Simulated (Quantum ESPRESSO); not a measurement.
## ZnSe (Stilleite): phonons by level of theory

Wanted: the same phonon run on ZnSe (Stilleite) at several levels.

Method: DFT LDA, scalar-relativistic, plane waves, JTH PAW pseudopotentials, in Quantum ESPRESSO 7.5.

**Measured values to reproduce.**

For ZnSe, zincblende (pure ZnSe, earlier work), “Phonon-based partition of (ZnSe-like) semiconductor mixed crystals on approach to their pressure-induced structural transition” (2020, arxiv:2008.07187) quotes earlier work: Raman mode (TO) about 207 cm⁻¹ [Literature Raman frequency quoted as a normalising parameter in the cross-section model].

Report form: the programs' logs are mostly left out.

### 1. The structure

Symmetry: F-43m, No. 216, cubic system. The conventional cell has a = 5.668 Å, b = 5.668 Å, c = 5.668 Å, α = 90.00°, β = 90.00°, γ = 90.00°. Nearest to Zn lie 4 Se at 2.45 Å. Nearest to Se lie 4 Zn at 2.45 Å. Farther neighbours and most contacts between anions are not listed.

### 2. A probe with smearing

Before anything dear is run, a loose run with smearing shows whether this is a metal and how far the cell is from rest.

probe.in reads:

```
 &control
    calculation='scf',
    prefix='x',
    outdir='./tmp',
    pseudo_dir='./pseudo',
    tprnfor=.true.,
    tstress=.true.,
    verbosity='high',
 /
 &system
    ibrav=2,
    celldm(1)=10.71021178,
    nat=2,
    ntyp=2,
    ecutwfc=50.0,
    ecutrho=250.0,
    occupations='smearing',
    smearing='gaussian',
    degauss=0.01,
 /
 &electrons
    conv_thr=1.0d-07,
    mixing_beta=0.7,
    electron_maxstep=100,
 /
ATOMIC_SPECIES
 Zn     65.3800  Zn.upf
 Se     78.9710  Se.upf
ATOMIC_POSITIONS crystal
 Zn     0.000000000   0.000000000   0.000000000
 Se     0.250000000   0.250000000   0.250000000
K_POINTS automatic
 6 6 6 0 0 0
```

Launch:

```
OMP_NUM_THREADS=1 mpirun -n 4 pw.x -nk 4 -in probe.in > probe.out
```

Run time: 3.8 s. Hardware: 4 MPI ranks of Intel Xeon at 2.60GHz (Ice Lake), shared host; 15 s of CPU time.

Read from the output:

```yaml
volume_per_atom: 22.76 Å³
pressure: -2.433 GPa
gap_on_the_k_mesh: 1.032 eV
```

A gap of 1.0 eV opens on this mesh, so the crystal is taken as an insulator; the start stands at -2.4 GPa.

### 3. Relaxing the cell and atoms

The relaxation runs at a cutoff a fifth above that of the response, since stress converges more slowly with the basis than frequencies do. Forces and stress are brought to rest with tight thresholds.

relax.in reads:

```
 &control
    calculation='vc-relax',
    prefix='x',
    outdir='./tmp',
    pseudo_dir='./pseudo',
    tprnfor=.true.,
    tstress=.true.,
    forc_conv_thr=2.0d-05,
    etot_conv_thr=1.0d-07,
    nstep=40,
 /
 &system
    ibrav=2,
    celldm(1)=10.71021178,
    nat=2,
    ntyp=2,
    ecutwfc=60,
    ecutrho=300.0,
    occupations='fixed',
    nbnd=11,
 /
 &electrons
    conv_thr=1.0d-11,
    mixing_beta=0.7,
    electron_maxstep=100,
 /
 &ions
 /
 &cell
    press_conv_thr=0.2,
 /
ATOMIC_SPECIES
 Zn     65.3800  Zn.upf
 Se     78.9710  Se.upf
ATOMIC_POSITIONS crystal
 Zn     0.000000000   0.000000000   0.000000000
 Se     0.250000000   0.250000000   0.250000000
K_POINTS automatic
 8 8 8 0 0 0
```

Launch:

```
OMP_NUM_THREADS=1 mpirun -n 4 pw.x -nk 4 -in relax.in > relax.out
```

It took 64 s on 4 MPI ranks.

Relaxation path:

| step | energy less that of the first step (eV) | largest force (eV/Å) | pressure (GPa) | volume (Å³) |
| --- | --- | --- | --- | --- |
| 1 | 0.0000 | 0.0000 | -3.46 | 45.51 |
| 2 | -0.0147 | 0.0000 | -2.44 | 44.72 |
| 3 | -0.0264 | 0.0000 | -0.70 | 43.54 |
| 4 | -0.0273 | 0.0000 | 0.04 | 43.08 |
| 5 | -0.0273 | 0.0000 | 0.00 | 43.11 |
| 6 | -0.0273 | 0.0000 | 0.00 | 43.11 |
| 7 | -0.0266 | 0.0000 | -0.01 | 43.11 |

| conventional cell, symmetrised | before | after | change |
| --- | --- | --- | --- |
| a (Å) | 5.668 | 5.566 | -1.8 % |
| b (Å) | 5.668 | 5.566 | -1.8 % |
| c (Å) | 5.668 | 5.566 | -1.8 % |
| volume (Å³/atom) | 22.76 | 21.56 | -5.3 % |

The relaxed structure:

```
CELL_PARAMETERS angstrom
-2.78305 0.00000 2.78305
0.00000 2.78305 2.78305
-2.78305 2.78305 0.00000
ATOMIC_POSITIONS crystal
Zn 0.00000 0.00000 0.00000
Se 0.25000 0.25000 0.25000
```

The last row of the table of steps is pw.x's closing run on a basis chosen anew for the final cell, so its energy can jump.

Read from the output:

```
volume per atom   : 21.56 Å³
pressure          : -0.005 GPa
gap on the k-mesh : 1.256 eV
```

The volume changes by -5.3 % from the cell with which this run began.

### 4. Ground state

Perturbation theory inherits every error of the wavefunctions, so the threshold is set near the limit of the arithmetic. With a gap, occupations are fixed, which also allows the response to an electric field.

scf.in reads:

```
 &control
    calculation='scf',
    prefix='x',
    outdir='./tmp',
    pseudo_dir='./pseudo',
    tprnfor=.true.,
    tstress=.true.,
 /
 &system
    ibrav=2,
    celldm(1)=10.51842125,
    nat=2,
    ntyp=2,
    ecutwfc=50.0,
    ecutrho=250.0,
    occupations='fixed',
    nbnd=11,
 /
 &electrons
    conv_thr=1.0d-12,
    mixing_beta=0.7,
    electron_maxstep=100,
 /
ATOMIC_SPECIES
 Zn     65.3800  Zn.upf
 Se     78.9710  Se.upf
ATOMIC_POSITIONS crystal
 Zn     0.000000000   0.000000000   0.000000000
 Se     0.250000000   0.250000000   0.250000000
K_POINTS automatic
 8 8 8 0 0 0
```

Launch:

```
OMP_NUM_THREADS=1 mpirun -n 4 pw.x -nk 4 -in scf.in > scf.out
```

The job ended after 6 s (4 MPI ranks; 23 s of CPU time).

This step gave:

* pressure: 0.036 GPa

The cell stands at 0.036 GPa, close enough for phonons.

### 5. Zone-centre response

At q = 0 one unit cell holds all displacements; symmetry groups them into irreducible representations that are solved one by one. The response to a field gives ε∞ and the Born charges, which polar modes need.

ph.in reads:

```
phonons
 &inputph
    prefix='x',
    outdir='./tmp',
    fildyn='g.dyn',
    tr2_ph=1.0d-18,
    epsil=.true.,
 /
0.000000000000 0.000000000000 0.000000000000
```

Launch:

```
OMP_NUM_THREADS=1 mpirun -n 4 ph.x -nk 4 -in ph.in > ph.out
```

It took 64 s on 4 MPI ranks.

This step gave:

```
miss of the charge sum rule                                       : 0.04812 e
largest acoustic frequency at the zone centre before the sum rule : 4.21 cm⁻¹
highest optical zone-centre mode (no LO-TO term)                  : 219.2 cm⁻¹
lowest optical zone-centre mode                                   : 219.2 cm⁻¹
mean high-frequency dielectric constant                           : 8.144
largest Born charge in size (third of the trace)                  : 2.035 e
```

Born charge (rows field, columns displacement), before the sum rule (e), principal values of the symmetric part by kind of site:

| atom | atoms with these values | low | middle | high | mean |
| --- | --- | --- | --- | --- | --- |
| Zn1 | 1 | 1.99 | 1.99 | 1.99 | 1.99 |
| Se2 | 1 | -2.04 | -2.04 | -2.04 | -2.04 |

In full for Zn1:

```
1.99 0.00 0.00
0.00 1.99 0.00
0.00 0.00 1.99
```

High-frequency dielectric tensor:

```
8.14 0.00 0.00
0.00 8.14 0.00
0.00 0.00 8.14
```

The acoustic modes at Γ come out as far as 4.2 cm⁻¹ from zero, where they should vanish, a small numerical error; the Born charges miss their sum rule by 0.048 e, which is fair.

### 6. Modes with the sum rule

A rigid shift of the crystal must cost nothing, but grids and finite bases break this; the acoustic sum rule is imposed before the matrix is diagonalised again. With Born charges the intensities follow, and the static dielectric tensor.

dynmat.in reads:

```
 &input
    fildyn='g.dyn',
    asr='simple',
    fileig='dynmat.eig',
    lperm=.true.,
 /
```

Launch:

```
dynmat.x -in dynmat.in > dynmat.out
```

Run time: 0.61 s. Hardware: 1 thread.

Numbers from this step:

| Property | Result |
| --- | --- |
| mean static dielectric constant | 10.83 |

Unit eigenvectors of the mass-weighted matrix after the sum rule; no LO-TO term. The modes at Γ (shares of kinetic energy by element, %):

| mode | frequency (cm⁻¹) | symmetry | Zn % | Se % |
| --- | --- | --- | --- | --- |
| 1 | 0.0 | acoustic | 45 | 55 |
| 2 | 0.0 | acoustic | 45 | 55 |
| 3 | 0.0 | acoustic | 45 | 55 |
| 4 | 219.2 | T2 | 55 | 45 |
| 5 | 219.2 | T2 | 55 | 45 |
| 6 | 219.2 | T2 | 55 | 45 |

Displacements in mode 6 (219.2 cm⁻¹), the largest set to 1:
```
Zn1  0.00  0.00  1.00
Se2  0.00  0.00 -0.83
```

Degenerate modes summed, no LO-TO term. Lines of the infrared spectrum (strongest = 100):

| position (cm⁻¹) | lines merged | label | IR intensity, relative |
| --- | --- | --- | --- |
| 219 | 3 | T2 | 100 |

Static dielectric tensor (ions relaxed, fixed cell):

```
10.83  0.00  0.00
 0.00 10.83  0.00
 0.00  0.00 10.83
```

The rule moves no optical mode by more than 0.1 cm⁻¹.

### 7. Modes along a direction of q (1 0 0)

A longitudinal polar mode sets up a macroscopic field that stiffens it; the term hangs on the direction from which q goes to zero.

dynmat.in reads:

```
 &input
    fildyn='g.dyn',
    asr='simple',
    fileig='dynmat.eig',
    q(1)=1.0,
    q(2)=0.0,
    q(3)=0.0,
 /
```

Launch:

```
dynmat.x -in dynmat.in > dynmat.out
```

Elapsed: 0.59 s, on 1 thread.

Numbers from this step:

| Item | Value |
| --- | --- |
| highest mode moved by the LO-TO term | 252.8 cm⁻¹ |

Zone-centre frequencies as printed; negative means imaginary. Modes:

| mode | frequency (cm⁻¹) |
| --- | --- |
| 1 | 0 |
| 2 | 0 |
| 3 | 0 |
| 4 | 219.2 |
| 5 | 219.2 |
| 6 | 252.8 |

The field moves one mode, from 219 to 253 cm⁻¹; the others stay.

### 8. Relaxation, PBE, JTH PAW

Each level has its own equilibrium cell, and frequencies belong to that cell.

The potential files change with the level, under the same file names as before.

This step: DFT PBE, scalar-relativistic, plane waves, JTH PAW pseudopotentials (Quantum ESPRESSO 7.5).

Edit relax.in of step 3 so:

```diff
@@ -13,3 +13,3 @@
     ibrav=2,
-    celldm(1)=10.71021178,
+    celldm(1)=10.51842125,
     nat=2,
```

Launch:

```
OMP_NUM_THREADS=1 mpirun -n 4 pw.x -nk 4 -in relax.in > relax.out
```

Run time: 82 s. Hardware: 4 MPI ranks.

The steps of the relaxation:

| step | energy less that of the first step (eV) | largest force (eV/Å) | pressure (GPa) | volume (Å³) |
| --- | --- | --- | --- | --- |
| 1 | 0.0000 | 0.0000 | 6.26 | 43.11 |
| 2 | -0.0432 | 0.0000 | 3.76 | 44.50 |
| 3 | -0.0680 | 0.0000 | 1.40 | 46.07 |
| 4 | -0.0727 | 0.0000 | 0.14 | 47.05 |
| 5 | -0.0727 | 0.0000 | 0.01 | 47.16 |
| 6 | -0.0727 | 0.0000 | 0.00 | 47.17 |
| 7 | -0.0733 | 0.0000 | 0.00 | 47.17 |

| conventional cell, symmetrised | before | after | change |
| --- | --- | --- | --- |
| a (Å) | 5.566 | 5.735 | +3.0 % |
| b (Å) | 5.566 | 5.735 | +3.0 % |
| c (Å) | 5.566 | 5.735 | +3.0 % |
| volume (Å³/atom) | 21.56 | 23.58 | +9.4 % |

The relaxed structure:

```
CELL_PARAMETERS angstrom
-2.86771 0.00000 2.86771
0.00000 2.86771 2.86771
-2.86771 2.86771 0.00000
ATOMIC_POSITIONS crystal
Zn 0.00000 0.00000 0.00000
Se 0.25000 0.25000 0.25000
```

Numbers from this step:

```
volume per atom   : 23.58 Å³
pressure          : 0 GPa
gap on the k-mesh : 1.147 eV
```

The volume changes by +9.4 % from the cell with which this run began.

### 9. Self-consistent run for the response, PBE, JTH PAW

Edit scf.in of step 4 so:

```diff
@@ -10,3 +10,3 @@
     ibrav=2,
-    celldm(1)=10.51842125,
+    celldm(1)=10.83837934,
     nat=2,
```

Launch:

```
OMP_NUM_THREADS=1 mpirun -n 4 pw.x -nk 4 -in scf.in > scf.out
```

Run time: 7.4 s. Hardware: 4 MPI ranks.

Numbers from this step:

- pressure: 0.01 GPa
- gap on the k-mesh: 1.148 eV

### 10. Zone-centre response, PBE, JTH PAW

It starts from a fresh copy of the ground state of step 9.

ph.in is that of step 5.

Launch:

```
OMP_NUM_THREADS=1 mpirun -n 4 ph.x -nk 4 -in ph.in > ph.out
```

Elapsed: 96 s, on 4 MPI ranks.

Numbers from this step:

```
miss of the charge sum rule                                       : 0.04072 e
largest acoustic frequency at the zone centre before the sum rule : -18.37 cm⁻¹
highest optical zone-centre mode (no LO-TO term)                  : 193.8 cm⁻¹
lowest optical zone-centre mode                                   : 193.8 cm⁻¹
mean high-frequency dielectric constant                           : 8.026
largest Born charge in size (third of the trace)                  : 2.163 e
```

Born charge (rows field, columns displacement), before the sum rule (e), principal values of the symmetric part by kind of site:

| atom | atoms with these values | low | middle | high | mean |
| --- | --- | --- | --- | --- | --- |
| Zn1 | 1 | 2.12 | 2.12 | 2.12 | 2.12 |
| Se2 | 1 | -2.16 | -2.16 | -2.16 | -2.16 |

In full for Zn1:

```
2.12 0.00 0.00
0.00 2.12 0.00
0.00 0.00 2.12
```

The acoustic modes at Γ come out as far as 18.4 cm⁻¹ from zero, where they should vanish, a sizeable error of basis and grid; the Born charges miss their sum rule by 0.041 e, which is fair.

### 11. Zone-centre analysis, PBE, JTH PAW

dynmat.in reads:

```
 &input
    fildyn='g.dyn',
    asr='simple',
    fileig='dynmat.eig',
    lperm=.true.,
 /
```

Launch:

```
dynmat.x -in dynmat.in > dynmat.out
```

It took 0.58 s on 1 thread.

Read from the output:

```yaml
highest_optical_zone_centre_mode_no_lo_to_term: 194.8 cm⁻¹
lowest_optical_zone_centre_mode: 194.8 cm⁻¹
mean_static_dielectric_constant: 11.56
```

Unit eigenvectors of the mass-weighted matrix after the sum rule; no LO-TO term. Modes at Γ, with each element's share of the kinetic energy:

| mode | frequency (cm⁻¹) | symmetry | Zn % | Se % |
| --- | --- | --- | --- | --- |
| 1 | 0.0 | acoustic | 45 | 55 |
| 2 | 0.0 | acoustic | 45 | 55 |
| 3 | 0.0 | acoustic | 45 | 55 |
| 4 | 194.8 | T2 | 55 | 45 |
| 5 | 194.8 | T2 | 55 | 45 |
| 6 | 194.8 | T2 | 55 | 45 |

With PBE and JTH PAW the highest optical mode lies at 195 cm⁻¹, -11.1 % from the first level, in a cell 9.4 % larger.

### 12. Check by a frozen phonon, PBE, JTH PAW

The atoms are moved along one mode, by 0.015 Å at most in any Cartesian component, and the restoring forces give its frequency without the response code: a check of the response kernel of this functional.

frozen.in reads:

```
 &control
    calculation='scf',
    prefix='x',
    outdir='./tmp',
    pseudo_dir='./pseudo',
    tprnfor=.true.,
 /
 &system
    ibrav=2,
    celldm(1)=10.83837934,
    nat=2,
    ntyp=2,
    ecutwfc=50.0,
    ecutrho=250.0,
    occupations='fixed',
    nbnd=11,
 /
 &electrons
    conv_thr=1.0d-11,
    mixing_beta=0.7,
    electron_maxstep=100,
 /
ATOMIC_SPECIES
 Zn     65.3800  Zn.upf
 Se     78.9710  Se.upf
ATOMIC_POSITIONS crystal
 Zn    -0.002615326   0.002615326  -0.002615326
 Se     0.252165372   0.247834628   0.252165372
K_POINTS automatic
 8 8 8 0 0 0
```

Launch:

```
OMP_NUM_THREADS=1 mpirun -n 4 pw.x -nk 4 -in frozen.in > frozen.out
```

Elapsed: 13 s, on 4 MPI ranks; 51 s of CPU time.

Numbers from this step:

```
gap on the k-mesh              : 1.119 eV
frequency from the forces      : 193.9 cm⁻¹
frequency from linear response : 194.8 cm⁻¹
```

The forces give 193.9 cm⁻¹ against 194.8 cm⁻¹ from linear response after the sum rule and 193.8 cm⁻¹ before it.

### 13. Relaxing the cell and atoms, vdW-DF-cx, GBRV ultrasoft

The potential files change with the level, under the same file names as before; they were made for another functional, which input_dft overrides.

This step: DFT vdW-DF-cx, scalar-relativistic, plane waves, GBRV ultrasoft pseudopotentials (Quantum ESPRESSO 7.5).

Edit relax.in of step 8 so:

```diff
@@ -16,6 +16,7 @@
     ntyp=2,
-    ecutwfc=60,
-    ecutrho=300.0,
+    ecutwfc=54,
+    ecutrho=324.0,
+    input_dft='vdw-df-cx',
     occupations='fixed',
-    nbnd=11,
+    nbnd=15,
  /
```

Launch:

```
OMP_NUM_THREADS=1 mpirun -n 4 pw.x -nk 4 -in relax.in > relax.out
```

Elapsed: 64 s, on 4 MPI ranks.

The steps of the relaxation:

| step | energy less that of the first step (eV) | largest force (eV/Å) | pressure (GPa) | volume (Å³) |
| --- | --- | --- | --- | --- |
| 1 | 0.0000 | 0.0000 | 3.02 | 43.11 |
| 2 | -0.0101 | 0.0000 | 1.85 | 43.78 |
| 3 | -0.0159 | 0.0000 | 0.65 | 44.52 |
| 4 | -0.0168 | 0.0000 | 0.03 | 44.93 |
| 5 | -0.0168 | 0.0000 | 0.00 | 44.95 |
| 6 | -0.0168 | 0.0000 | 0.00 | 44.95 |
| 7 | -0.0186 | 0.0000 | 0.07 | 44.95 |

| conventional cell, symmetrised | before | after | change |
| --- | --- | --- | --- |
| a (Å) | 5.566 | 5.644 | +1.4 % |
| b (Å) | 5.566 | 5.644 | +1.4 % |
| c (Å) | 5.566 | 5.644 | +1.4 % |
| volume (Å³/atom) | 21.56 | 22.48 | +4.3 % |

Final coordinates:

```
CELL_PARAMETERS angstrom
-2.82214 0.00000 2.82214
0.00000 2.82214 2.82214
-2.82214 2.82214 0.00000
ATOMIC_POSITIONS crystal
Zn 0.00000 0.00000 0.00000
Se 0.25000 0.25000 0.25000
```

Read from the output:

| Quantity | Value |
| --- | --- |
| volume per atom | 22.48 Å³ |
| pressure | 0.065 GPa |
| gap on the k-mesh | 1.198 eV |

The volume changes by +4.3 % from the cell with which this run began.

### 14. Ground state, vdW-DF-cx, GBRV ultrasoft

Edit scf.in of step 9 so:

```diff
@@ -10,9 +10,10 @@
     ibrav=2,
-    celldm(1)=10.83837934,
+    celldm(1)=10.66613176,
     nat=2,
     ntyp=2,
-    ecutwfc=50.0,
-    ecutrho=250.0,
+    ecutwfc=45.0,
+    ecutrho=270.0,
+    input_dft='vdw-df-cx',
     occupations='fixed',
-    nbnd=11,
+    nbnd=15,
  /
```

Launch:

```
OMP_NUM_THREADS=1 mpirun -n 4 pw.x -nk 4 -in scf.in > scf.out
```

It took 27 s on 4 MPI ranks; 1.8 min of CPU time.

This step gave:

```
pressure          : -0.137 GPa
gap on the k-mesh : 1.197 eV
```

### 15. Zone-centre response, vdW-DF-cx, GBRV ultrasoft

It starts from a fresh copy of the ground state of step 14.

ph.in is that of step 10.

Launch:

```
OMP_NUM_THREADS=1 mpirun -n 4 ph.x -nk 4 -in ph.in > ph.out
```

Run time: 3 min. Hardware: 4 MPI ranks.

Numbers from this step:

| Quantity | Value |
| --- | --- |
| miss of the charge sum rule | 0.05132 e |
| largest acoustic frequency at the zone centre before the sum rule | 32.18 cm⁻¹ |
| highest optical zone-centre mode (no LO-TO term) | 210.3 cm⁻¹ |
| lowest optical zone-centre mode | 210.3 cm⁻¹ |
| mean high-frequency dielectric constant | 8.348 |
| largest Born charge in size (third of the trace) | 2.115 e |

Born charge (rows field, columns displacement), before the sum rule (e), principal values of the symmetric part by kind of site:

| atom | atoms with these values | low | middle | high | mean |
| --- | --- | --- | --- | --- | --- |
| Zn1 | 1 | 2.06 | 2.06 | 2.06 | 2.06 |
| Se2 | 1 | -2.12 | -2.12 | -2.12 | -2.12 |

In full for Zn1:

```
2.06 0.00 0.00
0.00 2.06 0.00
0.00 0.00 2.06
```

The acoustic modes at Γ come out as far as 32.2 cm⁻¹ from zero, where they should vanish, a sizeable error of basis and grid or of the response kernel of this functional; the Born charges miss their sum rule by 0.051 e, too much: mesh or cutoff is short for the field response.

### 16. Zone-centre analysis, vdW-DF-cx, GBRV ultrasoft

dynmat.in is that of step 11.

Launch:

```
dynmat.x -in dynmat.in > dynmat.out
```

It took 0.59 s on 1 thread.

Numbers from this step:

- highest optical zone-centre mode (no LO-TO term): 207.8 cm⁻¹
- lowest optical zone-centre mode: 207.8 cm⁻¹
- mean static dielectric constant: 11.44

Unit eigenvectors of the mass-weighted matrix after the sum rule; no LO-TO term. The modes at Γ (shares of kinetic energy by element, %):

| mode | frequency (cm⁻¹) | symmetry | Zn % | Se % |
| --- | --- | --- | --- | --- |
| 1 | 0.0 | acoustic | 45 | 55 |
| 2 | 0.0 | acoustic | 45 | 55 |
| 3 | 0.0 | acoustic | 45 | 55 |
| 4 | 207.8 | T2 | 55 | 45 |
| 5 | 207.8 | T2 | 55 | 45 |
| 6 | 207.8 | T2 | 55 | 45 |

With vdW-DF-cx and GBRV ultrasoft the highest optical mode lies at 208 cm⁻¹, -5.2 % from the first level, in a cell 4.3 % larger.

### 17. A frozen mode, vdW-DF-cx, GBRV ultrasoft

frozen.in reads:

```
 &control
    calculation='scf',
    prefix='x',
    outdir='./tmp',
    pseudo_dir='./pseudo',
    tprnfor=.true.,
 /
 &system
    ibrav=2,
    celldm(1)=10.66613176,
    nat=2,
    ntyp=2,
    ecutwfc=45.0,
    ecutrho=270.0,
    input_dft='vdw-df-cx',
    occupations='fixed',
    nbnd=15,
 /
 &electrons
    conv_thr=1.0d-11,
    mixing_beta=0.7,
    electron_maxstep=100,
 /
ATOMIC_SPECIES
 Zn     65.3800  Zn.upf
 Se     78.9710  Se.upf
ATOMIC_POSITIONS crystal
 Zn    -0.002657561   0.002657561  -0.002657561
 Se     0.252200341   0.247799659   0.252200341
K_POINTS automatic
 8 8 8 0 0 0
```

Launch:

```
OMP_NUM_THREADS=1 mpirun -n 4 pw.x -nk 4 -in frozen.in > frozen.out
```

The job ended after 31 s (4 MPI ranks).

This step gave:

```yaml
gap_on_the_k_mesh: 1.168 eV
frequency_from_the_forces: 207.5 cm⁻¹
frequency_from_linear_response: 207.8 cm⁻¹
```

The forces give 207.5 cm⁻¹ against 207.8 cm⁻¹ from linear response after the sum rule and 210.3 cm⁻¹ before it.

(Continued in part 2 of 2.)

[Host names and launcher messages were left out of these logs when they were recorded.]

[Logs are printed without paths, hosts, clocks, repeated set-up lines and the standing remarks that a program may print on its own settings, such as how far it seeks lower states.]

[Hosts, paths, dates, database ids (printed as entryN), source tags and the programs' standing remarks are cut or masked in the printed files.]
